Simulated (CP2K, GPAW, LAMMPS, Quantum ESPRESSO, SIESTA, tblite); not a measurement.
# CP2K runs on glassy 62P2O5-33BaO-4SnO2 (mol %) (124 atoms)

How do the settings of CP2K change the result for glassy 62P2O5-33BaO-4SnO2 (mol %) (124 atoms)? A plane-wave run serves as the yardstick.

Main program and level: CP2K 2026.2; the method is named at each step.

**1. Starting point**

The cell holds 124 atoms: 30 P, 8 Ba, 1 Sn and 85 O. Cell: a = 12.213 Å, b = 12.213 Å, c = 12.213 Å, α = 90.0°, β = 90.0°, γ = 90.0°. 124 atoms (30 P, 8 Ba, 1 Sn, 85 O) placed at random at 3.14 g/cm³, melted at 4000 K for 10 ps at fixed volume with the Morse and Coulomb pair potential with partial charges (Pedone, Malavasi, Menziani, Cormack and Segre, J. Phys. Chem. B 110, 11780 (2006)). Quenched from 4000 K to 300 K at 50 K/ps and fixed volume, held 10 ps at zero pressure.

The yardstick, on the same geometry:

```
method                                           : Kohn-Sham DFT, PBE, SSSP efficiency 1.3.0 pseudopotentials, plane waves (Quantum ESPRESSO 7.5); sssp-pbe-1.3.0-efficiency, cutoffs 60/480 Ry, Γ point
r.m.s. force component                           : 1.516 eV/Å
longest force                                    : 8.48 eV/Å
pressure                                         : 3.324 GPa
gap (highest filled to lowest empty level) : 1.2 eV
time                                             : 13 min on 4 MPI ranks of Arm Neoverse V1, shared host
CPU time                                         : 53 min
```

**2. PBE, DZVP-MOLOPT-SR, 600/50 Ry, diagonalisation**

Method: Kohn-Sham DFT, PBE, GTH-PBE pseudopotentials, Gaussian and plane waves, DZVP-MOLOPT-SR-GTH, diagonalisation.

File input.inp:

```
&GLOBAL
  PROJECT cell
  RUN_TYPE ENERGY_FORCE
  PRINT_LEVEL LOW
&END GLOBAL
&FORCE_EVAL
  METHOD QS
  STRESS_TENSOR ANALYTICAL
  &DFT
    BASIS_SET_FILE_NAME BASIS_MOLOPT
    POTENTIAL_FILE_NAME GTH_POTENTIALS
    &MGRID
      CUTOFF 600
      REL_CUTOFF 50
      NGRIDS 5
    &END MGRID
    &QS
      EPS_DEFAULT 1.0E-12
    &END QS
    &SCF
      SCF_GUESS ATOMIC
      EPS_SCF 5.0E-06
      MAX_SCF 200
      ADDED_MOS 15
      &DIAGONALIZATION
        ALGORITHM STANDARD
      &END DIAGONALIZATION
      &SMEAR ON
        METHOD FERMI_DIRAC
        ELECTRONIC_TEMPERATURE [K] 580
      &END SMEAR
      &MIXING
        METHOD BROYDEN_MIXING
        ALPHA 0.3
        NBROYDEN 12
      &END MIXING
      &PRINT
        &RESTART OFF
        &END RESTART
      &END PRINT
    &END SCF
    &XC
      &XC_FUNCTIONAL PBE
      &END XC_FUNCTIONAL
    &END XC
    &PRINT
      &MULLIKEN ON
      &END MULLIKEN
      &HIRSHFELD ON
        SHAPE_FUNCTION DENSITY
      &END HIRSHFELD
      &MO ON
        EIGENVALUES T
        OCCUPATION_NUMBERS T
        MO_INDEX_RANGE 361 384
        &EACH
          QS_SCF 0
        &END EACH
        ADD_LAST NUMERIC
      &END MO
    &END PRINT
  &END DFT
  &SUBSYS
    &CELL
      A 12.21316 0.00000 0.00000
      B 0.00000 12.21316 0.00000
      C 0.00000 0.00000 12.21316
    &END CELL
    &COORD
      P 7.83596 9.85162 6.97249
      P 5.46270 3.48735 7.17804
      P 0.51686 2.60018 10.70789
      P 10.05167 5.52487 6.98886
      P 4.01825 8.06044 7.46969
      P 8.35331 1.67565 1.33246
      P 2.71804 10.64072 0.91562
      P 2.69129 4.56736 6.50351
      P 10.53813 3.65735 1.98720
      P 1.61934 12.08419 9.49842
      P 12.18519 11.86264 1.70239
      P 6.32226 7.62345 5.49812
      P 9.31107 4.99372 10.00514
      P 1.11921 7.00730 3.45974
      P 7.92549 2.27983 10.52323
      P 10.28165 1.48121 6.57886
      P 3.98662 5.87917 11.25406
      P 3.19643 5.31798 2.01908
      P 3.97416 1.17527 1.26357
      P 2.24234 8.53700 10.99649
      P 6.69525 6.79235 9.95055
      P 8.04078 9.44566 10.05888
      P 7.52844 4.68399 5.16751
      P 1.87362 9.25220 5.52255
      P 1.56695 5.13979 9.25367
      P 8.44161 5.79795 2.33662
      P 1.22009 2.69715 1.65085
      P 7.83340 10.88852 1.54814
      P 4.93436 2.79462 11.04277
      P 8.06301 1.64462 4.52937
      Ba 1.40512 0.65866 5.47540
      Ba 10.13069 11.95571 10.34528
      Ba 5.25068 11.13107 4.17666
      Ba 11.80500 8.84050 8.44662
      Ba 5.24519 11.97684 8.77247
      Ba 10.67650 8.01501 0.28872
      Ba 5.52499 8.25146 1.56255
      Ba 10.34845 9.45457 4.08774
      Sn 0.04360 3.82614 4.80905
      O 5.43608 6.31640 10.70093
      O 1.22754 2.69019 12.08700
      O 2.31281 6.45978 2.59530
      O 0.50721 5.77695 4.13452
      O 11.96181 3.62071 1.46240
      O 5.55076 1.97878 7.26720
      O 2.71401 5.53122 10.29606
      O 7.17230 8.20248 10.44360
      O 9.03639 7.08534 2.77630
      O 7.37003 8.57266 6.18645
      O 8.00805 5.91691 10.12153
      O 4.63978 9.11798 8.35270
      O 6.41166 2.51970 10.75418
      O 9.53811 4.82090 1.76615
      O 2.06134 4.58348 7.93404
      O 6.82777 0.92625 4.74628
      O 2.85128 11.88768 10.39438
[... 64 atom lines left out ...]
      O 11.22841 4.83092 6.33619
      O 6.15580 8.15375 4.10631
      O 7.91559 3.14941 4.77693
      O 7.96078 1.12923 9.58000
    &END COORD
    &KIND P
      BASIS_SET DZVP-MOLOPT-SR-GTH-q5
      POTENTIAL GTH-PBE-q5
    &END KIND
    &KIND Ba
      BASIS_SET DZVP-MOLOPT-SR-GTH-q10
      POTENTIAL GTH-PBE-q10
    &END KIND
    &KIND Sn
      BASIS_SET DZVP-MOLOPT-SR-GTH-q4
      POTENTIAL GTH-PBE-q4
    &END KIND
    &KIND O
      BASIS_SET DZVP-MOLOPT-SR-GTH-q6
      POTENTIAL GTH-PBE-q6
    &END KIND
  &END SUBSYS
  &PRINT
    &FORCES ON
    &END FORCES
    &STRESS_TENSOR ON
    &END STRESS_TENSOR
  &END PRINT
&END FORCE_EVAL
```

Launch:

```sh
$ OMP_NUM_THREADS=1 mpirun -np 4 cp2k.psmp -i input.inp > output.txt
```

Numbers of over 12 decimals in the logs are rounded to 6 here.

The log of the run:

```text
CP2K| version string:                                       CP2K version 2026.2
 CP2K| Input file name                                                 input.inp
 GLOBAL| Basis set file name                                        BASIS_MOLOPT
 GLOBAL| Potential file name                                      GTH_POTENTIALS
 GLOBAL| Run type                                                   ENERGY_FORCE
 GLOBAL| Total number of message passing processes                             4
 GLOBAL| Number of threads for this process                                    1
 TOTAL NUMBERS AND MAXIMUM NUMBERS
  Total number of            - Atomic kinds:                                   4
                             - Atoms:                                        124
                             - Shell sets:                                   124
                             - Shells:                                       628
                             - Primitive Cartesian functions:                598
                             - Cartesian basis functions:                   1744
                             - Spherical basis functions:                   1620
  Maximum angular momentum of- Orbital basis functions:                        2
                             - Local part of the GTH pseudopotential:          2
                             - Non-local part of the GTH pseudopotential:      4
 SCF PARAMETERS         Density guess:                                    ATOMIC
                        max_scf:                                             200
                        eps_scf:                                        5.00E-06
                        added MOs                                        15    0
                        Mixing method:                            BROYDEN_MIXING
                                                charge density mixing in g-space
                        Smear method:                                FERMI_DIRAC
                        Electronic temperature [K]:                        580.0
                        Electronic temperature [a.u.]:                  1.84E-03
                        Accuracy threshold:                             1.00E-10
 Extrapolation method: initial_guess
 Number of electrons:                                                        744
 Number of occupied orbitals:                                                372
 Number of molecular orbitals:                                               387
 Number of orbital functions:                                               1620
 Number of independent orbital functions:                                   1620
 SCF WAVEFUNCTION OPTIMIZATION
  Step     Update method      Convergence         Total energy    Change
     1 NoMix/Diag. 0.30E+00    1.90654935     -1780.1882381870 -1.78E+03
     2 Broy./Diag. 0.30E+00    0.30164323     -1656.2266294503  1.24E+02
     3 Broy./Diag. 0.30E+00    0.16281311     -1751.5510807555 -9.53E+01
     4 Broy./Diag. 0.30E+00    0.06721992     -1773.0748165555 -2.15E+01
[...]
16 Broy./Diag. 0.30E+00    0.00000511     -1770.6223534298  4.52E-05
    17 Broy./Diag. 0.30E+00    0.00000245     -1770.6222573481  9.61E-05
  *** SCF run converged in    17 steps ***
  Electronic density on regular grids:       -744.0000000000        0.0000000000
  Core density on regular grids:              743.9999999995       -0.0000000005
  Total charge density on r-space grids:       -0.0000000005
  Total charge density g-space grids:          -0.0000000005
  Overlap energy of the core charge distribution:               8.06633e-06
  Self energy of the core charge distribution:              -4447.131969
  Core Hamiltonian energy:                                   1220.574542
  Hartree energy:                                            1844.228165
  Exchange-correlation energy:                               -388.292983
  Electronic entropic energy:                                  -2.02794e-05
  Fermi energy:                                                 0.173561
  Total energy:                                             -1770.622257
  Total energy (extrapolated to T->0):                      -1770.622247
 MO| EIGENVALUES AND OCCUPATION NUMBERS
 MO|
 MO|  Index      Eigenvalue [a.u.]        Eigenvalue [eV]             Occupation
 MO|    361               0.112663               3.065706               2.000000
 MO|    362               0.113483               3.088034               2.000000
 MO|    363               0.118937               3.236427               2.000000
[...]
MO|    383               0.285268               7.762534               0.000000
 MO|    384               0.289044               7.865282               0.000000
 MO| Sum:                                                             744.000000
 MO| E(Fermi):            0.173561 a.u.          4.722844 eV
 !-----------------------------------------------------------------------------!
                     Mulliken Population Analysis
 #  Atom  Element  Kind  Atomic population                           Net charge
       1     P        1          4.336978                              0.663022
       2     P        1          4.331449                              0.668551
       3     P        1          4.254597                              0.745403
[...]
123     O        4          6.280479                             -0.280479
     124     O        4          6.448394                             -0.448394
 # Total charge                            744.000000                  0.000000
 !-----------------------------------------------------------------------------!
 !-----------------------------------------------------------------------------!
                           Hirshfeld Charges
  #Atom  Element  Kind  Ref Charge     Population                    Net charge
      1       P      1       5.000          4.481                         0.519
      2       P      1       5.000          4.535                         0.465
      3       P      1       5.000          4.478                         0.522
[...]
123       O      4       6.000          6.188                        -0.188
    124       O      4       6.000          6.269                        -0.269
  Total Charge                                                           -0.000
 !-----------------------------------------------------------------------------!
 ENERGY| Total FORCE_EVAL ( QS ) energy [hartree]          -1770.622243
 FORCES| Atomic forces [hartree/bohr]
 FORCES|   Atom     x               y               z               |f|
 FORCES|      1 -1.63425067E-03  2.29084423E-02 -2.13905225E-02   3.13850594E-02
 FORCES|      2  4.80786065E-02 -3.64469520E-02  1.29738566E-01   1.43080495E-01
 FORCES|      3 -1.95129922E-02 -4.66884373E-02  1.49876239E-02   5.27749554E-02
[...]
FORCES|    123  2.26091824E-02  4.02141225E-02 -8.61098855E-03   4.69307991E-02
 FORCES|    124  6.81070827E-03  1.71461849E-02 -5.12886604E-03   1.91489601E-02
 FORCES| Sum    -8.89658348E-03 -1.40977423E-02  3.89944642E-03
 FORCES| Total atomic force                                       1.71201991E-02
 STRESS| Analytical stress tensor [bar]
 STRESS|                        x                   y                   z
 STRESS|      x        4.56880269886E+04  -7.62558714881E+03  -1.43229042168E+04
 STRESS|      y       -7.62558714881E+03   3.99577607885E+04   4.01374963137E+03
 STRESS|      z       -1.43229042168E+04   4.01374963137E+03   3.28683331991E+04
 STRESS| 1/3 Trace                                             3.95047069921E+04
```

Hardware: 4 MPI ranks of Arm Neoverse V1, shared host.

Banners, paths, timers and routine set-up lines are dropped from the logs unmarked, and long logs keep their key lines alone; longer cuts are marked.

Numbers from this run, and their distance from the reference:

| Quantity | Value |
| --- | --- |
| r.m.s. force component | 1.604 eV/Å |
| r.m.s. difference of force components | 189.3 meV/Å |
| longest difference of force vectors | 935.9 meV/Å |
| force difference over r.m.s. force | 12.49 % |
| slope of forces against the reference's | 1.052 |
| correlation of force components | 0.9942 |
| gap (highest filled to lowest empty level) | 0.8106 eV |
| gap difference | -0.3892 eV |
| pressure | 3.95 GPa |
| pressure difference | 0.6265 GPa |

Length of the force difference by element (eV/Å):

| element | atoms | mean | most |
| --- | --- | --- | --- |
| Ba | 8 | 0.12 | 0.23 |
| O | 85 | 0.24 | 0.42 |
| P | 30 | 0.47 | 0.94 |
| Sn | 1 | 0.054 | 0.054 |

Levels nearest the highest filled one (eV from it): -1.25, -1.23, -1.08, -0.91, -0.86, -0.77, -0.63, -0.57, -0.39, -0.28, -0.26, 0.00, 0.81, 1.24, 1.84, 2.09, 2.60, 2.76, 2.91, 3.04, 3.19, 3.34, 3.45, 3.55.

The surroundings of O64, picked at random, nearest first, numbered as they follow in the input and with coordinates relative to it.

| atom | x | y | z | distance (Å) | bonds | Hirshfeld charge (e) | Fx | Fy | Fz (eV/Å) |
| --- | --- | --- | --- | --- | --- | --- | --- | --- | --- |
| O64 | 0.00 | 0.00 | 0.00 | 0.00 | 2 | -0.33 | 1.04 | -0.71 | -0.21 |
| P29 | 0.98 | 0.43 | 1.03 | 1.48 | 4 | 0.55 | -4.35 | 0.35 | -3.39 |
| O109 | 0.61 | 1.91 | 1.30 | 2.39 | 2 | -0.20 | 0.63 | 1.57 | 1.29 |
| O57 | 0.67 | -0.45 | 2.29 | 2.43 | 2 | -0.13 | 1.13 | -0.28 | 0.42 |
| O52 | 2.46 | 0.16 | 0.74 | 2.57 | 2 | -0.12 | -0.58 | 1.05 | 0.51 |
| O56 | -1.10 | -2.69 | 0.38 | 2.93 | 2 | -0.40 | 0.34 | 0.14 | -0.88 |
| O76 | 1.89 | 1.74 | -1.49 | 2.97 | 1 | -0.40 | -0.77 | 0.06 | -1.64 |
| O98 | -2.85 | -0.99 | -0.08 | 3.02 | 2 | -0.18 | -0.49 | 2.41 | -0.30 |
| Ba35 | 1.29 | -2.60 | -1.24 | 3.16 | 7 | 0.61 | -0.45 | 0.00 | 0.24 |
| O45 | 1.60 | -0.38 | -2.75 | 3.20 | 2 | -0.36 | -0.75 | -0.35 | -1.31 |

Forces lie 12 % from the reference's.

The forces add up to 0.88 eV/Å instead of zero, usually a sign of too coarse a grid.

[end of part 1 of 3]

[Also dropped from logs without a mark: logging warnings of Python, and SIESTA's first energy breakdown and zero terms.]

[Logs are printed without paths, hosts, clocks, repeated set-up lines and the standing remarks that a program may print on its own settings, such as how far it seeks lower states.]

[Hosts, paths, dates, database ids (printed as entryN), source tags and the programs' standing remarks are cut or masked in the printed files.]
